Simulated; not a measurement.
An input for the program (Sr2TaGaO6 (I4/m)):

```yaml
crystal:
  lattice:
    - [-2.787695, 2.787695, 3.94745]
    - [2.787695, -2.787695, 3.94745]
    - [2.787695, 2.787695, -3.94745]
  atoms:
    - { symbol: Sr, position: [0.75, 0.25, 0.5] }
    - { symbol: Sr, position: [0.25, 0.75, 0.5] }
    - { symbol: Ta, position: [0.5, 0.5, 0.0] }
    - { symbol: Ga, position: [0.0, 0.0, 0.0] }
    - { symbol: O, position: [0.2499, 0.2499, 0.0] }
    - { symbol: O, position: [0.7501, 0.7501, 0.0] }
    - { symbol: O, position: [0.2327, 0.2671, 0.4998] }
    - { symbol: O, position: [0.2671, 0.7673, 0.0344] }
    - { symbol: O, position: [0.7673, 0.7329, 0.5002] }
    - { symbol: O, position: [0.7329, 0.2327, 0.9656] }
kpoints:
  mp_grid: { grid: [6, 6, 6] }
hamiltonian:
  xc: r2scan
  pseudopotentials: { kind: paw, paw: { folder: soft_1 } }
scf:
  occupations: { method: fixed }
dielectric: {}
```

```sh
dft run input.yaml --threads 2 --pin off --max-ram 92160MiB --backend cuda --events-out ev --progress --plain --runs-dir out --devices 1 --max-vram 13GiB
```

Question: How long will it take on 1 × NVIDIA H100 80GB HBM3 (shared by 6 runs) with 2 threads of AMD EPYC 7R13 (Zen 3), shared host, and how much memory?

It took 2.1 min; on shared hardware allow 62 s to 4.1 min. Peak host memory was 4.4 GiB.

[Paths, hosts, dates, memory and timing lines, banners, echoed tables and standing remarks are left out of the program output.]

[Logs are printed without paths, hosts, clocks, repeated set-up lines and the standing remarks that a program may print on its own settings, such as how far it seeks lower states.]

[Runs of the session that timed out or met a known fault of the program may be left out.]

[Cells called generated may have been cut or substituted from an entry of the Crystallography Open Database or the Materials Project.]

[Hosts, paths, dates, database ids (printed as entryN), source tags and the programs' standing remarks are cut or masked in the printed files.]
